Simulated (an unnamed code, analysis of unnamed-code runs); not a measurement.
# Vibrations at H_i in Na2WO4 (Fd-3m)

Which modes are local to H_i in Na2WO4 (Fd-3m), and how do they shift with mass?

Main program and level: unnamed code; plane-wave PAW DFT, PBEsol; finite-displacement force constants among the atoms nearest to a defect, the others at rest; PAW set soft_1.

### Step 1. The starting structure

The cell holds 57 atoms: 16 Na, 8 W, 32 O and 1 H. Its edges and angles: a = 9.109 Å, b = 9.109 Å, c = 9.109 Å, α = 90.0°, β = 90.0°, γ = 90.0°. It derives from Na2WO4 (space group Fd-3m). Nearest the centre at fractional (0.443, 0.443, 0.443): O53 at 0.88 Å, W24 at 1.14 Å, H57 at 1.40 Å, O47 at 2.09 Å, O42 at 2.46 Å, O52 at 2.46 Å, Na5 at 3.03 Å, Na1 at 3.19 Å.

The cell's shortest repeat is 9.1 Å.

### Step 2. Vibrational modes, charge 0, moment 1

Displacing only the atoms next to the defect is far cheaper than the whole cell and serves for modes that stay there; each atom costs up to six self-consistent solves.

The 7 atoms nearest to the defect's light atom are displaced in turn, the others stay at rest.

Contents of phon.q0_M1/input.yaml:

```yaml
crystal:
  lattice:
    - [9.10882359, 0.0, 0.0]
    - [0.0, 9.10882359, 0.0]
    - [0.0, 0.0, 9.10882359]
  atoms:
    - { symbol: Na, position: [0.10857159398, 0.36225742824, 0.37948583038] }
    - { symbol: Na, position: [0.12738676636, 0.87297351279, 0.87764434367] }
    - { symbol: Na, position: [0.62517563695, 0.37694679253, 0.86631962207] }
    - { symbol: Na, position: [0.63023314478, 0.88208528171, 0.37640502425] }
    - { symbol: Na, position: [0.37605042469, 0.12407972335, 0.37584040263] }
    - { symbol: Na, position: [0.37916119666, 0.62707538992, 0.88248959224] }
    - { symbol: Na, position: [0.87573122729, 0.12454255292, 0.87556406362] }
    - { symbol: Na, position: [0.88264328798, 0.62709973833, 0.379060463] }
    - { symbol: Na, position: [0.37962119703, 0.36197972893, 0.1080019956] }
    - { symbol: Na, position: [0.37650894352, 0.88205358582, 0.63004513065] }
    - { symbol: Na, position: [0.86653786733, 0.37693777247, 0.62490902044] }
    - { symbol: Na, position: [0.87778644253, 0.87293124726, 0.12725757503] }
    - { symbol: Na, position: [0.12648775571, 0.1199680408, 0.12641864522] }
    - { symbol: Na, position: [0.13002378304, 0.62341088844, 0.63079329904] }
    - { symbol: Na, position: [0.62345437447, 0.12691546795, 0.62329187334] }
    - { symbol: Na, position: [0.6308823802, 0.62333749351, 0.12998528523] }
    - { symbol: W, position: [0.24953734327, 0.25011697834, 0.74798785315] }
    - { symbol: W, position: [0.2567843423, 0.74264828172, 0.25670824854] }
    - { symbol: W, position: [0.74820582023, 0.25011866069, 0.24937449698] }
    - { symbol: W, position: [0.75399008458, 0.7500757695, 0.75389144767] }
    - { symbol: W, position: [0.00146331953, -0.00110884477, 0.50178579495] }
    - { symbol: W, position: [0.00373374564, 0.49689492362, 0.00358340599] }
    - { symbol: W, position: [0.50192388379, -0.00119797382, 0.00131494312] }
    - { symbol: W, position: [0.50638728654, 0.5304067821, 0.50623251803] }
    - { symbol: O, position: [0.36046120428, 0.13476773156, 0.6353150425] }
    - { symbol: O, position: [0.3685365461, 0.62638672156, 0.14357155481] }
    - { symbol: O, position: [0.86454289999, 0.13761141201, 0.13831372572] }
    - { symbol: O, position: [0.8684320029, 0.63678844159, 0.64165056136] }
    - { symbol: O, position: [0.1345605498, 0.36267694528, 0.63556932865] }
    - { symbol: O, position: [0.14288870219, 0.85448619745, 0.14265564846] }
    - { symbol: O, position: [0.63570343975, 0.36267479996, 0.13445025261] }
    - { symbol: O, position: [0.64217257114, 0.86608645327, 0.64207821421] }
    - { symbol: O, position: [0.13854168171, 0.13764909993, 0.86442212343] }
    - { symbol: O, position: [0.14340433085, 0.6268082533, 0.36854212435] }
    - { symbol: O, position: [0.63556369398, 0.1347595359, 0.36031539787] }
    - { symbol: O, position: [0.64171862406, 0.63677438373, 0.86830826915] }
    - { symbol: O, position: [0.36448082222, 0.36434307292, 0.85850378328] }
    - { symbol: O, position: [0.36713545541, 0.86136908474, 0.36695484646] }
    - { symbol: O, position: [0.8588590791, 0.36430428861, 0.36421872242] }
    - { symbol: O, position: [0.86763625098, 0.86306432574, 0.86753449795] }
    - { symbol: O, position: [0.38728146934, 0.10995788523, 0.11534482827] }
    - { symbol: O, position: [0.39442832425, 0.63230167369, 0.62916789616] }
    - { symbol: O, position: [0.88780219126, 0.11394911873, 0.61287349055] }
    - { symbol: O, position: [0.89154886771, 0.6105497271, 0.11714408953] }
    - { symbol: O, position: [0.11750490798, 0.3833524385, 0.11731634404] }
    - { symbol: O, position: [0.11377775741, 0.88562927772, 0.61573619169] }
    - { symbol: O, position: [0.59886696091, 0.37831072407, 0.59851380079] }
    - { symbol: O, position: [0.61583583842, 0.88551788346, 0.11364816164] }
    - { symbol: O, position: [0.11550490049, 0.11005517306, 0.38716097152] }
    - { symbol: O, position: [0.11728886678, 0.61057628518, 0.89142080848] }
    - { symbol: O, position: [0.61298855888, 0.11389739736, 0.88767192079] }
    - { symbol: O, position: [0.62951099745, 0.63238351926, 0.39456030877] }
    - { symbol: O, position: [0.38818124768, 0.38531849789, 0.38799056577] }
    - { symbol: O, position: [0.3875723255, 0.88563003186, 0.88956635928] }
    - { symbol: O, position: [0.88937599223, 0.38576200876, 0.88920541561] }
    - { symbol: O, position: [0.88972657618, 0.8857199174, 0.38742274015] }
    - { symbol: H, position: [0.33569581792, 0.46346986977, 0.3343535577] }
  host:
    repeats: [1, 1, 1]
    atoms:
      - { symbol: Na, position: [0.125, 0.375, 0.375] }
      - { symbol: Na, position: [0.125, 0.875, 0.875] }
      # ... 54 more atoms of the perfect host
basis:
  ecutwfc: 420
  xc_grid: 2
hamiltonian:
  xc: pbesol
  pseudopotentials: { kind: paw, paw: { folder: soft_1 }, xc_functional: pbe }
kpoints:
  mp_grid: { grid: [1, 1, 1] }
magnetization:
  spin_polarized: true
  initial_magnetization: 1
  spin_locking: { lock_magnetization: hard }
scf:
  occupations: { method: fermi_dirac, width: 0.01 }
  max_iter: 60
output: {}
checkpoint:
  read: "../q0_M1.relax_smeared.run"
  write: "../phon.q0_M1.run"
  compress: false
  write_wavefunctions: false
  write_every: 100000
phonons:
  supercell: [1, 1, 1]
  displaced_sites: [0, 8, 23, 25, 33, 52, 56]
```

Started as:

```
> dft run input.yaml --threads 4 --pin off --max-ram 7536MiB --backend cpu --events-out ev --progress --plain --runs-dir out
```

Numbers of over 12 decimals in the logs are rounded to 6 here.

Output:

```text
[... repeated set-up lines and file paths are left out, and long positions are rounded to six places ...]
Engine: dft, aarch64-unknown-linux-gnu
Pseudopotentials: kind: paw
Pseudopotential: Na, paw, valence charge 9, recommended cutoff 420 eV (normal), soft_1/Na.paw
Pseudopotential: W, paw, valence charge 14, recommended cutoff 420 eV (normal), soft_1/W.paw
Pseudopotential: O, paw, valence charge 6, recommended cutoff 420 eV (normal), soft_1/O.paw
Pseudopotential: H, paw, valence charge 1, recommended cutoff 420 eV (normal), soft_1/H.paw
Functional definition: PBEsol
  exchange = pbesol_x
  correlation = pbesol_c
Crystal: 57 atoms, lattice volume = 755.765 Å³
Basis set: ecut = 420 eV, 14771 PW (Γ), exchange–correlation on 128×128×128 points (8 copies of the dense FFT grid, shifted against one another)
Bands: 282, of which v1, the nominal top of the filled ones, is band 225 counted from 1 (224 counted from 0)
Symmetry: 1 space group operations
k-points: 1
Non-local potential: Na, projectors of the file, l = 0: 3, l = 1: 2, l = 2: 1
Non-local potential: W, projectors of the file, l = 0: 3, l = 1: 2, l = 2: 2, l = 3: 1
Non-local potential: O, projectors of the file, l = 0: 2, l = 1: 2, l = 2: 1
Non-local potential: H, projectors of the file, l = 0: 2, l = 1: 1
PAW form: soft (Blöchl's): semilocal exchange-correlation on the pseudo side does not see the compensation charge
PAW frozen core: Na, regenerated for the run's functional, and the local potential with it (the file was generated under x = pbe(κ = 0.804, μ = 0.219515), c = pbe(β = 0.066725))
PAW frozen core: W, regenerated for the run's functional, and the local potential with it (the file was generated under x = pbe(κ = 0.804, μ = 0.219515), c = pbe(β = 0.066725))
PAW frozen core: O, regenerated for the run's functional, and the local potential with it (the file was generated under x = pbe(κ = 0.804, μ = 0.219515), c = pbe(β = 0.066725))
PAW one-centre angular grid: Na, 110 points (default); XC on 64 Gauss nodes
PAW one-centre angular grid: W, 590 points (default); XC on 64 Gauss nodes
PAW one-centre angular grid: O, 110 points (default); XC on 64 Gauss nodes
PAW one-centre angular grid: H, 110 points (default); XC on 64 Gauss nodes
Initial density: read from a saved state, or passed on in memory by an earlier SCF of this step, an earlier step, the calling program or the single point that the run made first
Starting moments: Σ|m| = 1 μB on 57 of 57 sites; this step starts from the density that it was given
Initial wavefunctions: those read from a saved state, or passed on in memory by an earlier step or the calling program
Functional: x = pbesol(κ = 0.804, μ = 0.123457), c = pbesol(β = 0.046)
iter 1 solved again at ethr=1.31e-12 eV; its pass at ethr=3.10e-3 eV (dr2=5.90e-9 eV) is discarded
SCF iter   1: F=—  HF=-123674.874897 eV  |F-HF|=—  |Δ(HF+E_count)|=         —  Δρ=4.68e-7 (↑4.68e-7 ↓4.65e-7)  dr2=5.76e-9  dr2_m=1.14e-11  M=1.000 μB ∫|m|=1.108 μB  β_m=0.30  ethr=1.31e-12  ⟨swp⟩=2.5  Hψ=1963  notcnv=0
preconditioner: auto → Resta (q_TF=auto, 2.502 Å⁻¹)  ε∞=3.4  [insulator: Δε(μ)=1.051 eV  Ē_g=16.351 eV  σ=0.010 eV  W_gap=1.00  n_scr=202 (ndim 8)  ℏωp=25.4 eV  f_vac=0.044  D(μ)=0.00/eV (n_scr^D=0)  ε∞_Penn≈3.4]
spin=Collinear: Resta preconditioning applied to the charge; magnetization (m = ρ↑ − ρ↓) channel mixes plain (no charge-response kernel on spin).
SCF iter   2: F=—  HF=-123674.874897 eV  |F-HF|=—  |Δ(HF+E_count)|=  1.60e-10  Δρ=2.35e-7 (↑2.35e-7 ↓2.28e-7)  dr2=1.91e-9  dr2_m=7.16e-12  M=1.000 μB ∫|m|=1.108 μB  β_m=0.41  ethr=1.28e-12  ⟨swp⟩=2.0  Hψ=708  notcnv=0
SCF iter   3: F=—  HF=-123674.874897 eV  |F-HF|=—  |Δ(HF+E_count)|=  7.13e-10  Δρ=1.42e-7 (↑1.42e-7 ↓1.38e-7)  dr2=8.13e-10  dr2_m=2.53e-12  M=1.000 μB ∫|m|=1.108 μB  β_m=0.63  ethr=1.00e-12  ⟨swp⟩=2.0  Hψ=566  notcnv=0
[...]
SCF 13 converged in 4 iterations: F = -123674.874846 eV  dr2 = 4.74e-12
[...]
SCF 14 converged in 10 iterations: F = -123674.874856 eV  dr2 = 2.77e-12
[...]
SCF 39 converged in 6 iterations: F = -123674.874749 eV  dr2 = 5.63e-12
[...]
SCF 40 converged in 10 iterations: F = -123674.874716 eV  dr2 = 4.31e-12
[...]
SCF 41 converged in 6 iterations: F = -123674.874719 eV  dr2 = 1.81e-12
[...]
SCF 42 converged in 11 iterations: F = -123674.874744 eV  dr2 = 2.98e-12
[...]
SCF 43 converged in 6 iterations: F = -123674.874752 eV  dr2 = 5.84e-12
SCF converged after 4 iterations
Magnetization: 1.0000 μB (225.0000 up, 224.0000 down)
Absolute magnetization: 1.1097 μB (∫|ρ↑−ρ↓|, with the PAW one-centre terms)
Spin contamination: 0.0025 ħ² per cell (⟨S²⟩ above its minimum at these occupations)
Per-site moments (μB) at R_I (Å): [(0.000357546, 0.940051), (0.000288064, 0.977432), (-1.7452451266113153e-5, 0.978279), [... 54 left out ...]
Free energy (F): -123674.874897 eV
Harris-Foulkes:  -123674.874897 eV  (|F-HF|=2.91e-11)
Internal energy: -123674.874897 eV  (E = F + TS)
E sigma→0 (E₀):  -123674.874897 eV
Fermi energy:    8.551087 (↑ 8.720856, ↓ 6.695636) eV
--- Per-component energies (eV) ---
  E_band       = -5835.911020
  E_kinetic    = 10541.831240
  E_local      = -42045.820327  (includes V_loc(G=0)·N_el)
  E_nonlocal   = 5974.632326
  E_hartree    = 14719.555527
  E_xc         = -4963.701854
  E_vxc        = -5491.043138  (∫ρ·V_xc dr)
  E_paw        = -77162.885135  (= ΣΔE_a)
  E_vpaw       = -4254.648171  (= ΣTr[D̂ρ^β])
  E_aug_tail   = 0.025995  (compensation charges beyond the density's cutoff)
  E_ewald      = -30742.291845
  E_core_change = 3.779176  (= ΣΔE_core)
  E_smearing   = -0.000000  (= −TS)
  E_closure    = -0.000000  (closes the sum)
  Σ components = -123674.874897   (vs F -123674.874897, Δ=0.00e0)
--- Forces (eV/Å), atoms counted from 1 ---
  atom   1  Na     0.00058743     0.00018135     0.00011700
  atom   2  Na     0.00000393    -0.00005746    -0.00007151
  [... 2 atoms left out ...]
  atom   5  Na     0.00053004     0.00075539     0.00056574
  [... 3 atoms left out ...]
  atom   9  Na     0.00066739    -0.00060634     0.00028943
  [... 14 atoms left out ...]
  atom  24  W     -0.00069554    -0.00062376    -0.00162111
  [... 1 atom left out ...]
  atom  26  O     -0.00125471     0.00072014     0.00033215
  [... 15 atoms left out ...]
  atom  42  O      0.00143140    -0.00007429     0.00151996
  [... 4 atoms left out ...]
  atom  47  O     -0.00113551    -0.00047157     0.00176631
  [... 4 atoms left out ...]
  atom  52  O     -0.00077805    -0.00008324    -0.00026338
  atom  53  O      0.00166911    -0.00145370    -0.00082906
  [... 3 atoms left out ...]
  atom  57  H     -0.00136511     0.00148401     0.00039500
  max |Σ_I F_I| component: 7.38e-5 eV/Å
--- Band table (eV) ---
  k-point 0 ↑: bands = ["-68.6455", "-68.5644", "-68.5633", "-68.5626", [... 274 left out ...] "14.3662", "14.3775", "14.4170", "14.4219"]
  k-point 0 ↓: bands = ["-68.6427", "-68.5641", "-68.5630", "-68.5622", [... 274 left out ...] "14.3790", "14.3861", "14.4286", "14.4340"]
--- Phonons: 42 displaced members + reference (amplitude 0.0025 Å, Σ member SCF iterations 320) ---
  symmetry images taken by strict's conditions (phonons.symmetry_images: auto; settled by no image being taken that strict refuses)
  force constants formed among 7 of 57 sites (Na 0, Na 8, W 23, O 25, O 33, O 52, H 56); the other 50 at rest. The modes move the named sites alone.
  the frequencies, the zero-point energy and the sums are of the block with the acoustic sum rule laid on its rows. Row sums over every site: 2.0e-3 eV/Å² at the most
  transpose residual: 2.5e-4 eV/Å²
  largest component of a force at the reference: 1.7e-3 eV/Å on a named site, 1.8e-3 eV/Å on a site at rest
  frequencies among the named sites at Γ of the cell (cm⁻¹): 113.96 148.22 177.03 189.44 192.77 207.76 211.20 216.27 221.82 246.61 265.82 282.04 303.56 314.80 316.65 515.77 570.74 775.33 835.68 1001.61 3434.48
  unstable modes among the named sites: 0
  frequencies as built, with no sum rule (cm⁻¹): 113.95 148.22 177.03 189.44 192.77 207.75 211.23 216.24 221.82 246.59 265.82 282.04 303.55 314.80 316.65 515.77 570.75 775.33 835.68 1001.62 3434.48
  zero-point energy: 0.653492 eV/cell   skipped modes (ω ≤ 0): 0
  not written: the harmonic force-constant file, the file of eigenvectors (these modes' are written with the force constants), the density of states and the dispersion, which are of every site
```

Wall time 6 min (4 threads of Arm Neoverse V2, shared host); peak memory 1.5 GiB.

Reading the cycles: dr2 is the Hartree energy of the density residual (eV), the measure of convergence; HF is the Harris–Foulkes estimate of the energy, which meets the free energy F at convergence.

Frequencies (cm⁻¹): 114, 148, 177, 189, 193, 208, 211, 216, 222, 247, 266, 282, 304, 315, 317, 516, 571, 775, 836, 1002, 3434.

The highest modes, neighbours within 0.3 cm⁻¹ together, with the atoms that hold the largest share of the mass-weighted motion:

| mode (cm⁻¹) | modes | mostly on | share |
| --- | --- | --- | --- |
| 3434 | 1 | H57 | 0.94 |
| 1002 | 1 | H57 | 0.97 |
| 836 | 1 | 2 O atoms | 1.00 |
| 775 | 1 | 2 O atoms | 0.93 |
| 571 | 1 | H57 | 0.82 |
| 516 | 1 | O53 | 0.89 |
| 317 | 1 | W24 | 0.96 |
| 315 | 1 | 2 O atoms | 0.98 |
| 304 | 1 | W24 | 0.70 |
| 282 | 1 | 2 O atoms | 0.98 |
| 266 | 1 | 2 O atoms | 0.99 |
| 247 | 1 | O53 | 0.54 |

Displacements in the mode at 3434 cm⁻¹, the longest set to 1:

| atom | x | y | z |
| --- | --- | --- | --- |
| H57 | 0.51 | -0.69 | 0.52 |
| O53 | -0.03 | 0.04 | -0.03 |

The same force constants with one atom's mass changed (harmonic; one of equivalent atoms and modes; a selection: the three modes with most weight on each atom were tried, and rows pass where the shift fits the atom's share). 0.113 u is the muon, whose zero-point motion makes the harmonic value poor.

| atom | mass (u) | new mass (u) | mode (cm⁻¹) | with the new mass (cm⁻¹) | old over new |
| --- | --- | --- | --- | --- | --- |
| H57 | 1.008 | 0.113 | 3434 | 9977 | 0.344 |
| H57 | 1.008 | 0.113 | 1002 | 2948 | 0.340 |
| H57 | 1.008 | 2.014 | 3434 | 2499 | 1.375 |
| H57 | 1.008 | 2.014 | 1002 | 724 | 1.384 |
| H57 | 1.008 | 2.014 | 571 | 431 | 1.324 |
| H57 | 1.008 | 3.016 | 3434 | 2097 | 1.638 |
| H57 | 1.008 | 3.016 | 1002 | 614 | 1.632 |
| H57 | 1.008 | 3.016 | 571 | 372 | 1.532 |
| O53 | 15.999 | 17.999 | 516 | 489 | 1.054 |
| O53 | 15.999 | 17.999 | 247 | 239 | 1.032 |
| O53 | 15.999 | 17.999 | 177 | 172 | 1.030 |

### Step 3. Results

| Property | Result |
| --- | --- |
| atoms displaced | 7 |
| highest modes | 3434, 1002, 836, 775 cm⁻¹ |
| highest mode lies on | H57, share 0.94 |

What this shows: The highest mode among the displaced atoms lies at 3434 cm⁻¹, with a share of 0.94 on H57. More than 3 % above the host's highest zone-centre mode (925 cm⁻¹, from a linear-response run of the host's unit cell, which may be at another functional or a lower cutoff, so it is good to some per cent) lie 3434 cm⁻¹ (H57), 1002 cm⁻¹ (H57). A mode above the host's spectrum can't spread into the crystal, and holding atoms can only lower the highest mode, so that one is local unless the host has higher modes off the zone centre. In the relaxed cell the nearest neighbours of H57 are O53 at 0.99 Å, W24 at 2.29 Å and Na9 at 2.29 Å. Whether the electrons beyond those of H⁺ bind to the hydrogen or fill the cell's lowest conduction state wasn't tested here; in the second case these are the modes of H⁺ beside free electrons. Deuterium moves the 3434 cm⁻¹ mode to 2499 cm⁻¹, a ratio of 1.375 against √2 = 1.414 for a hydrogen on a fixed wall. These values are harmonic: anharmonicity lowers a free stretch of hydrogen by some per cent, and for hydrogen in a short hydrogen bond or a bridge it is much larger. Limits: harmonic modes at zero temperature, the far atoms held, one cell of 57 atoms sampled at the zone centre, and PBEsol's own bond lengths, which move frequencies by a few per cent.

[Logs are printed without paths, hosts, clocks, repeated set-up lines and the standing remarks that a program may print on its own settings, such as how far it seeks lower states.]

[Hosts, paths, dates, database ids (printed as entryN), source tags and the programs' standing remarks are cut or masked in the printed files.]

[For some hosts the program warned that the k-mesh of the response run may be too coarse for force constants and the static dielectric constant; such warnings are not shown here.]
